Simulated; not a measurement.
# Wachtman's law for the bulk modulus of InPd: fit from 100 to 400 K and extrapolation to 600 K

Indium-palladium compounds can form where indium solder meets palladium metallisation, and an estimate of thermal stress there needs stiffness at temperature. If a series of moduli stops at 400 K, can a two-parameter law carry it to 600 K? We test this on InPd in the cubic CsCl-type structure, with a computed series whose 600 K member is kept out of the fit.

## From the free energy to the fall of the modulus

Let $E(V)$ be the static energy with zero-point energy included, and write

$$F(V,T)=E(V)+F_{\rm th}(V,T),\qquad F_{\rm th}=T\,\varphi(\theta/T).$$

The first approximation is that a single temperature $\theta(V)$ sets the scale of all vibrations. Thermal excitation of electrons is left out. The thermal energy is

$$U=F_{\rm th}-T\frac{\partial F_{\rm th}}{\partial T}=\theta\varphi'(\theta/T),$$

and with $\gamma=-d\ln\theta/d\ln V$ the thermal pressure is

$$P_{\rm th}=-\frac{\partial F_{\rm th}}{\partial V}=-\varphi'\frac{d\theta}{dV}=\frac{\gamma U}{V}.$$

This pressure acts on the modulus in two ways.

**Fixed volume.** Let $q=d\ln\gamma/d\ln V$. Since $U/T$ depends on $\theta/T$ alone, $\theta\,\partial U/\partial\theta=U-TC_V$, and hence $V\,\partial U/\partial V=\gamma(TC_V-U)$. The vibrational part of the modulus is then

$$-V\frac{\partial P_{\rm th}}{\partial V}=(1-q)\frac{\gamma U}{V}-\frac{\gamma^2}{V}(TC_V-U).$$

**Swelling.** At zero external pressure the static part of the crystal is under the pressure $-\gamma U/V$. With $B'$ and $B''$ the pressure derivatives of the static modulus,

$$B_{\rm static}=B_0-B'\frac{\gamma U}{V}+\frac{B''}{2}\left(\frac{\gamma U}{V}\right)^2+\dots$$

The second approximation drops the quadratic term. Adding the two parts gives

$$B_0-B=\frac{\gamma U}{V}(B'-1+q)+\frac{\gamma^2}{V}(TC_V-U).$$

The first term is Anderson's proportionality to $U$; the second is a correction to it.

## The two limits and Wachtman's form

For $N$ atoms in the Debye model, with $y=\theta/T$,

$$U=\frac{9Nk_BT}{y^3}\int_0^{y}\frac{x^3\,dx}{e^x-1}.$$

At low temperature the integral tends to $\pi^4/15$, so $U\propto T^4$. At high temperature $1/(e^x-1)=1/x-1/2+x/12-\dots$, and integrating term by term gives

$$U=\frac{9Nk_BT}{y^3}\left(\frac{y^3}{3}-\frac{y^4}{8}+\frac{y^5}{60}-\dots\right)=3Nk_B\left(T-\frac{3\theta}{8}+\frac{\theta^2}{20T}-\dots\right).$$

In the same limit $TC_V-U\to3Nk_B\cdot3\theta/8$. Wachtman's form is

$$B=B_0-b_WT e^{-T_0/T}\;\to\;B_0+b_WT_0-b_WT.$$

Matching the asymptotes gives

$$b_W=\frac{3Nk_B\gamma}{V}(B'-1+q),\qquad T_0=\frac{3\theta}{8}\left(1-\frac{\gamma}{B'-1+q}\right).$$

Thus $T_0$ is of the order of $3\theta/8$, but smaller. At low temperature the exponential vanishes faster than $T^4$, so the law is an interpolation between the limits.

The slope of the law is

$$\frac{dB}{dT}=-b_W e^{-T_0/T}\left(1+\frac{T_0}{T}\right).$$

Because $e^x\ge1+x$, its size can never exceed $b_W$.

For the fit, with $B$ in GPa and $T$ in K, we set $X=10^3/T$ and $Y=\ln[10^3(B_0-B)/T]$. Then $Y=a+bX$, with $a=\ln(10^3b_W)$ for $b_W$ in GPa/K and $b=-T_0/10^3$.

## The fit for InPd

The moduli come from a quasi-harmonic calculation with the local density approximation (LDA). The starting structure was taken from the Materials Project.

| quantity | symbol | value | unit | origin |
| --- | --- | --- | --- | --- |
| bulk modulus at zero temperature, zero-point motion included | $B_0$ | 149.40 | GPa | computed [1] |
| withheld temperature | $T^*$ | 600 | K | setting of the series |
| modulus at 300 K (from the table) | $B_1$ | 132.90 | GPa | computed [1] |
| modulus at 400 K (from the table) | $B_2$ | 125.52 | GPa | computed [1] |

[1] Computed: unnamed code, DFT LDA, scalar-relativistic, plane waves, PAW.

Fitted rows; u = X less its mean, w = Y less its mean; the sums of the last two columns are S_xx and S_xy (computed: unnamed code, DFT LDA, scalar-relativistic, plane waves, PAW):

| T (K) | B (GPa) | X | Y | u | w | u² | u·w |
| --- | --- | --- | --- | --- | --- | --- | --- |
| 100 | 145.74 | 10.000 | 3.600 | 4.7918 | −0.2960 | 22.961 | −1.4184 |
| 200 | 139.64 | 5.000 | 3.888 | −0.2082 | −0.0080 | 0.043 | 0.0017 |
| 300 | 132.90 | 3.333 | 4.007 | −1.8752 | 0.1110 | 3.516 | −0.2081 |
| 400 | 125.52 | 2.500 | 4.089 | −2.7082 | 0.1930 | 7.334 | −0.5227 |
| sum |  | 20.833 | 15.584 |  |  | 33.854 | −2.1475 |
| mean |  | 5.2082 | 3.8960 |  |  |  |  |

The slope and intercept of the least-squares line are

$$b=\frac{S_{xy}}{S_{xx}}=\frac{-2.1475}{33.854}=-0.06343,$$

$$a=\bar Y-b\bar X=3.8960+0.06343\times5.2082=4.2264.$$

The Wachtman parameters follow:

$$b_W=e^{4.2264}=68.5\ \text{MPa/K},\qquad T_0=10^3\times0.06343=63.4\ \text{K}.$$

The 100 K row supplies about two thirds of $S_{xx}$, so the coldest point largely fixes $T_0$.

Residuals of the line, Y less (intercept + slope × X) (arithmetic):

| X | Y | line | residual |
| --- | --- | --- | --- |
| 10.000 | 3.600 | 3.5921 | 0.0079 |
| 5.000 | 3.888 | 3.9093 | −0.0213 |
| 3.333 | 4.007 | 4.0150 | −0.0080 |
| 2.500 | 4.089 | 4.0678 | 0.0212 |

Squaring the residuals, summing, dividing by $n-2=2$ and taking the root gives a scatter $s=0.023$. The residuals are positive at both ends and negative between, which is curvature that the law lacks.

## The coefficient at 300 K

$$B_{300}=149.40-68.5\times10^{-3}\times300\times e^{-63.4/300}=132.8\ \text{GPa},$$

where the exponential is 0.8095. The temperature coefficient is

$$\mathrm{TC}_B=\frac{1}{B}\frac{dB}{dT}=-\frac{68.5\times10^{-3}\times0.8095\times(1+63.4/300)}{132.8}=-506\times10^{-6}\ \text{K}^{-1}.$$

The fitted modulus is good here, but the slope is less so. The series falls by about 14 GPa between 200 and 400 K, or 7.1 GPa per 100 K, while the law gives about 6.7 at 300 K. The coefficient is therefore roughly 5 % too small in size.

## The extrapolation to 600 K

With $X^*=10^3/600=1.667$, the predicted fall is

$$\Delta B^*=\frac{600}{10^3}\,e^{4.2264-0.06343\times1.667}=37.0\ \text{GPa},$$

so the predicted modulus is $149.40-37.0=112.4$ GPa.

A straight line through the 300 and 400 K points serves as a rival:

$$\Delta B^*_{\rm lin}=149.40-125.52+\frac{132.90-125.52}{100}\times200=38.6\ \text{GPa}.$$

The standard error of $Y$ at the new point is

$$\sigma_{\rm pred}=0.023\sqrt{1+\frac14+\frac{(1.667-5.2082)^2}{33.854}}=0.029,$$

or about 3 % of the fall.

| quantity | estimate | reference | unit | estimate less reference |
| --- | --- | --- | --- | --- |
| fall of the modulus at 600 K, Wachtman | 37.0 | 40.9 (a) | GPa | −3.9 (−9.5 %) |
| the same, straight line | 38.6 | 40.9 (a) | GPa | −2.3 (−5.6 %) |

(a) Full calculation of the withheld temperature, by the program, DFT LDA, scalar-relativistic, plane waves, PAW.

## Why the law falls short

The miss is between three and four times the standard error. That ratio is only a guide, since the scatter is systematic misfit. The 500 K member of the series makes the shortfall plainer.

Further members of the series, neither fitted nor withheld (colder, or next to the withheld row) (computed: unnamed code, DFT LDA, scalar-relativistic, plane waves, PAW):

| T (K) | B (GPa) |
| --- | --- |
| 500 | 117.43 |

From 100 K upwards, the successive falls per 100 K are about 6.1, 6.7, 7.4, 8.1 and 8.9 GPa. Wachtman's law allows at most 6.85 GPa per 100 K with the fitted $b_W$, a limit already passed between 300 and 400 K. The failure is thus shown inside the fitted range. The straight line does better because it starts from the steeper hot-end slope, but it too misses the further steepening.

The dropped quadratic term has the right sign to contribute: $B''$ is normally negative, so $B'$ rises as the crystal expands and the fall gains a part growing roughly as $T^2$. The full calculation confirms the rise of $B'$, but puts this term at only about 1 GPa at 600 K, a minor part of the miss. It also shows $\gamma$ growing with volume, which raises the thermal pressure and steepens the fall further.

The reference itself deserves caution. With a rough 17 Å$^3$ per atom, $3Nk_B/V$ is about 2.4 MPa/K, and the fitted $b_W$ then requires $\gamma(B'-1+q)$ near 30. With $\gamma$ near 2, $B'$ near 5 and $q$ near 1, it would be only about 10. The full calculation has $\gamma$ somewhat above 3, $B'$ near 6 and $q$ near 2, which together account for most of the excess. Whether real InPd softens as strongly is not settled here, and the run carried a warning about its thermal-expansion settings. The comparison tests Wachtman's law against this series, not against measured InPd. Explicit anharmonicity at fixed volume is absent from the series, and LDA mostly makes crystals too stiff.

## A rule of thumb

Before extrapolating with Wachtman's law, compare the slope between the two hottest points with the fitted $b_W$. If it is larger, the law will underestimate the fall, and a straight line through those two points gives a better lower bound. The rule holds only while the modulus keeps falling ever more steeply and no phase change intervenes. For InPd the answer to the opening question is therefore no, if the fall is needed to better than about a tenth: Wachtman's law underestimates it by that much at 600 K, and even the straight-line bound is 2.3 GPa short.

Wall times in the study that this comes from, which may hold more runs than are used here (LDA, InPd, 2 atoms), all on 8 threads of Arm Neoverse V2, shared host:

| run | k-mesh | cutoff | q-mesh | wall time |
| --- | --- | --- | --- | --- |
| cell relaxation | 14×14×14 | 420 eV | – | 3.9 s |
| cell relaxation | 16×16×16 | 420 eV | – | 3.2 s |
| DFPT phonons and thermal expansion | 16×16×16 | 487.2 eV | 4×4×4 | 34 min |
